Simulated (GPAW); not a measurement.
## ErPt2: which magnetic order is lowest

A self-consistent run ends on one state, which hangs on the start. Several orders of ErPt2 are started in GPAW and their energies compared.

Calculated with GPAW 26.7.0; PBE; plane waves with GPAW's PAW setups, scalar-relativistic.

Most raw output is cut from this account.

**1. Set-up**

It takes space group Fd-3m (No. 227, cubic). The conventional cell has a = 7.575 Å, b = 7.575 Å, c = 7.575 Å, α = 90.00°, β = 90.00°, γ = 90.00°. Er has 12 Pt at 3.14 Å and 4 Er at 3.28 Å nearest. Pt has 6 Pt at 2.68 Å and 6 Er at 3.14 Å nearest. Farther neighbours are not listed.

The settings of this session are not all sound (see the inputs), so it shows what such settings give, not the properties of the crystal.

**2. Start 1: ferro ++**

The parallel start comes first: it fits the smallest cell, keeps the most symmetry and shows whether parallel moments form.

Contents of order1.py:

```python
import json
import numpy as np
from ase import Atoms
from ase.parallel import paropen, parprint
from gpaw import GPAW

atoms = Atoms(['Er', 'Er', 'Pt', 'Pt', 'Pt', 'Pt'],
    cell=[[0.0, 3.7875, 3.7875],
         [3.7875, 0.0, 3.7875],
         [3.7875, 3.7875, 0.0]],
    scaled_positions=[[0.0, 0.0, 0.0],
         [0.25, 0.25, 0.25],
         [0.625, 0.625, 0.625],
         [0.125, 0.625, 0.625],
         [0.625, 0.625, 0.125],
         [0.625, 0.125, 0.625]],
    pbc=True,
    magmoms=[3.0, 3.0, 0.0, 0.0, 0.0, 0.0])
atoms.calc = GPAW(mode={'name': 'pw', 'ecut': 460.0},
    xc='PBE',
    kpts={'size': (4, 4, 4), 'gamma': True},
    occupations={'name': 'marzari-vanderbilt', 'width': 0.1},
    convergence={'density': 1e-05, 'energy': 1e-05},
    maxiter=200,
    symmetry={'tolerance': 1e-4},
    txt='order1.txt')
e = atoms.get_potential_energy(force_consistent=True)
res = {'free_energy': e, 'energy_sigma0': atoms.get_potential_energy(), 'fermi_energy': atoms.calc.get_fermi_level()}
res['moments'] = atoms.get_magnetic_moments().tolist()
res['total'] = atoms.get_magnetic_moment()
parprint('site moments (muB):', np.round(res['moments'], 3))
parprint(f"total moment: {res['total']:.3f} muB")
parprint(f'free energy: {e:.6f} eV')
atoms.calc.write('order1.gpw')
with paropen('results.json', 'w') as f:
    json.dump(res, f)
```

Run with:

```console
$ OMP_NUM_THREADS=1 python3 order1.py > order1.log
```

Run time: 4.2 min. Hardware: 1 MPI rank of Arm Neoverse V2, shared host; peak memory 0.28 GiB.

Spin moment in the augmentation sphere by atom:

| atom | spin moment in the augmentation sphere (μB) |
| --- | --- |
| Er1 | 2.43 |
| Er2 | 2.43 |
| Pt3 | 0.05 |
| Pt4 | 0.05 |
| Pt5 | 0.05 |
| Pt6 | 0.05 |

This step gave:

| Quantity | Value |
| --- | --- |
| magnetization | 4.953 μB |
| final state | ferromagnetic |

After 41 cycles the largest moment stands at 2.43 μB.

**3. Order 2, typed as antiferro +-**

An opposed order shows whether the pairs that it reverses prefer unlike signs.

order2.py is the script of step 2 with these lines changed:

```diff
@@ -17,3 +17,3 @@
     pbc=True,
-    magmoms=[3.0, 3.0, 0.0, 0.0, 0.0, 0.0])
+    magmoms=[3.0, -3.0, 0.0, 0.0, 0.0, 0.0])
 atoms.calc = GPAW(mode={'name': 'pw', 'ecut': 460.0},
@@ -25,3 +25,3 @@
     symmetry={'tolerance': 1e-4},
-    txt='order1.txt')
+    txt='order2.txt')
 e = atoms.get_potential_energy(force_consistent=True)
@@ -33,3 +33,3 @@
 parprint(f'free energy: {e:.6f} eV')
-atoms.calc.write('order1.gpw')
+atoms.calc.write('order2.gpw')
 with paropen('results.json', 'w') as f:
```

Run with:

```console
$ OMP_NUM_THREADS=1 python3 order2.py > order2.log
```

Elapsed: 5.6 min, on 1 MPI rank; peak memory 0.27 GiB.

Spin moment in the augmentation sphere by atom:

| atom | spin moment in the augmentation sphere (μB) |
| --- | --- |
| Er1 | 2.44 |
| Er2 | -2.44 |
| Pt3 | 0.00 |
| Pt4 | 0.00 |
| Pt5 | 0.00 |
| Pt6 | 0.00 |

This step gave:

| Property | Result |
| --- | --- |
| magnetization | 0 μB |
| final state | antiferromagnetic |

It lies 33.2 meV a seeded atom over the first start, and its largest moment is 2.44 μB against 2.43 μB.

**4. Order 3, typed as no spin polarisation**

A run without seeds gives the energy of the state without moments.

nospin.py is the script of step 3 with these lines changed:

```diff
@@ -16,4 +16,3 @@
          [0.625, 0.125, 0.625]],
-    pbc=True,
-    magmoms=[3.0, -3.0, 0.0, 0.0, 0.0, 0.0])
+    pbc=True)
 atoms.calc = GPAW(mode={'name': 'pw', 'ecut': 460.0},
@@ -25,11 +24,7 @@
     symmetry={'tolerance': 1e-4},
-    txt='order2.txt')
+    txt='nospin.txt')
 e = atoms.get_potential_energy(force_consistent=True)
 res = {'free_energy': e, 'energy_sigma0': atoms.get_potential_energy(), 'fermi_energy': atoms.calc.get_fermi_level()}
-res['moments'] = atoms.get_magnetic_moments().tolist()
-res['total'] = atoms.get_magnetic_moment()
-parprint('site moments (muB):', np.round(res['moments'], 3))
-parprint(f"total moment: {res['total']:.3f} muB")
 parprint(f'free energy: {e:.6f} eV')
-atoms.calc.write('order2.gpw')
+atoms.calc.write('nospin.gpw')
 with paropen('results.json', 'w') as f:
```

Run with:

```console
$ OMP_NUM_THREADS=1 python3 nospin.py > nospin.log
```

It took 2.8 min on 1 MPI rank; peak memory 0.23 GiB.

This step gave:

- final state: non-magnetic (no spin polarisation)

It lies 1000 meV a seeded atom over the first start.

**5. The states side by side**

These are free energies at a smearing of 0.1 eV, so its entropy term is in the differences. They are divided by the number of seeded atoms, so that cells of unlike size compare.

Orders:

| start | final state | typed order kept | energy over the lowest (meV a seeded atom) | largest site moment (μB) | net moment (μB a primitive cell) | mesh matched | CPU time (s) |
| --- | --- | --- | --- | --- | --- | --- | --- |
| ferro ++ | ferromagnetic | yes | 0 | 2.427 | 4.953 | yes | 252.9 |
| antiferro +- | antiferromagnetic | yes | 33.24 | 2.442 | 0 | yes | 333.3 |
| no spin polarisation | non-magnetic | - | 1000 | 0 | 0 | yes | 170.2 |

**6. What came out**

```json
{
 "lowest state found": "ferromagnetic (typed ferro ++)",
 "largest site moment": "2.43 μB",
 "next state": "antiferromagnetic, 33.2 meV a seeded atom higher",
 "energy gained by spin polarisation": "1000 meV a seeded atom"
}
```

In words: The lowest state found is ferromagnetic, reached from the start ferro ++, with moments up to 2.43 μB. The next state costs 33 meV a seeded atom. Forming the largest moments gains far more than ordering them, so they should outlast the ordering temperature. This is the lowest of 3 finished starts, no proof of the ground state. Open f shells have many stationary orbital fillings, so the state need not be the lowest, and spin-only moments miss the orbital part. Without a U the functional spreads the 4f electrons too much, so the state and its energies are unreliable. The smearing is not Fermi–Dirac, so its width is no temperature.

[Logs and program files are shortened in this print: banners, set-up blocks, solver, clock and traceback lines can be left out without a mark of their own.]

[Logs are printed without paths, hosts, clocks, repeated set-up lines and the standing remarks that a program may print on its own settings, such as how far it seeks lower states.]

[Hosts, paths, dates, database ids (printed as entryN), source tags and the programs' standing remarks are cut or masked in the printed files.]

[Where a cell is said to come from a database of computed structures, the database is the Materials Project.]
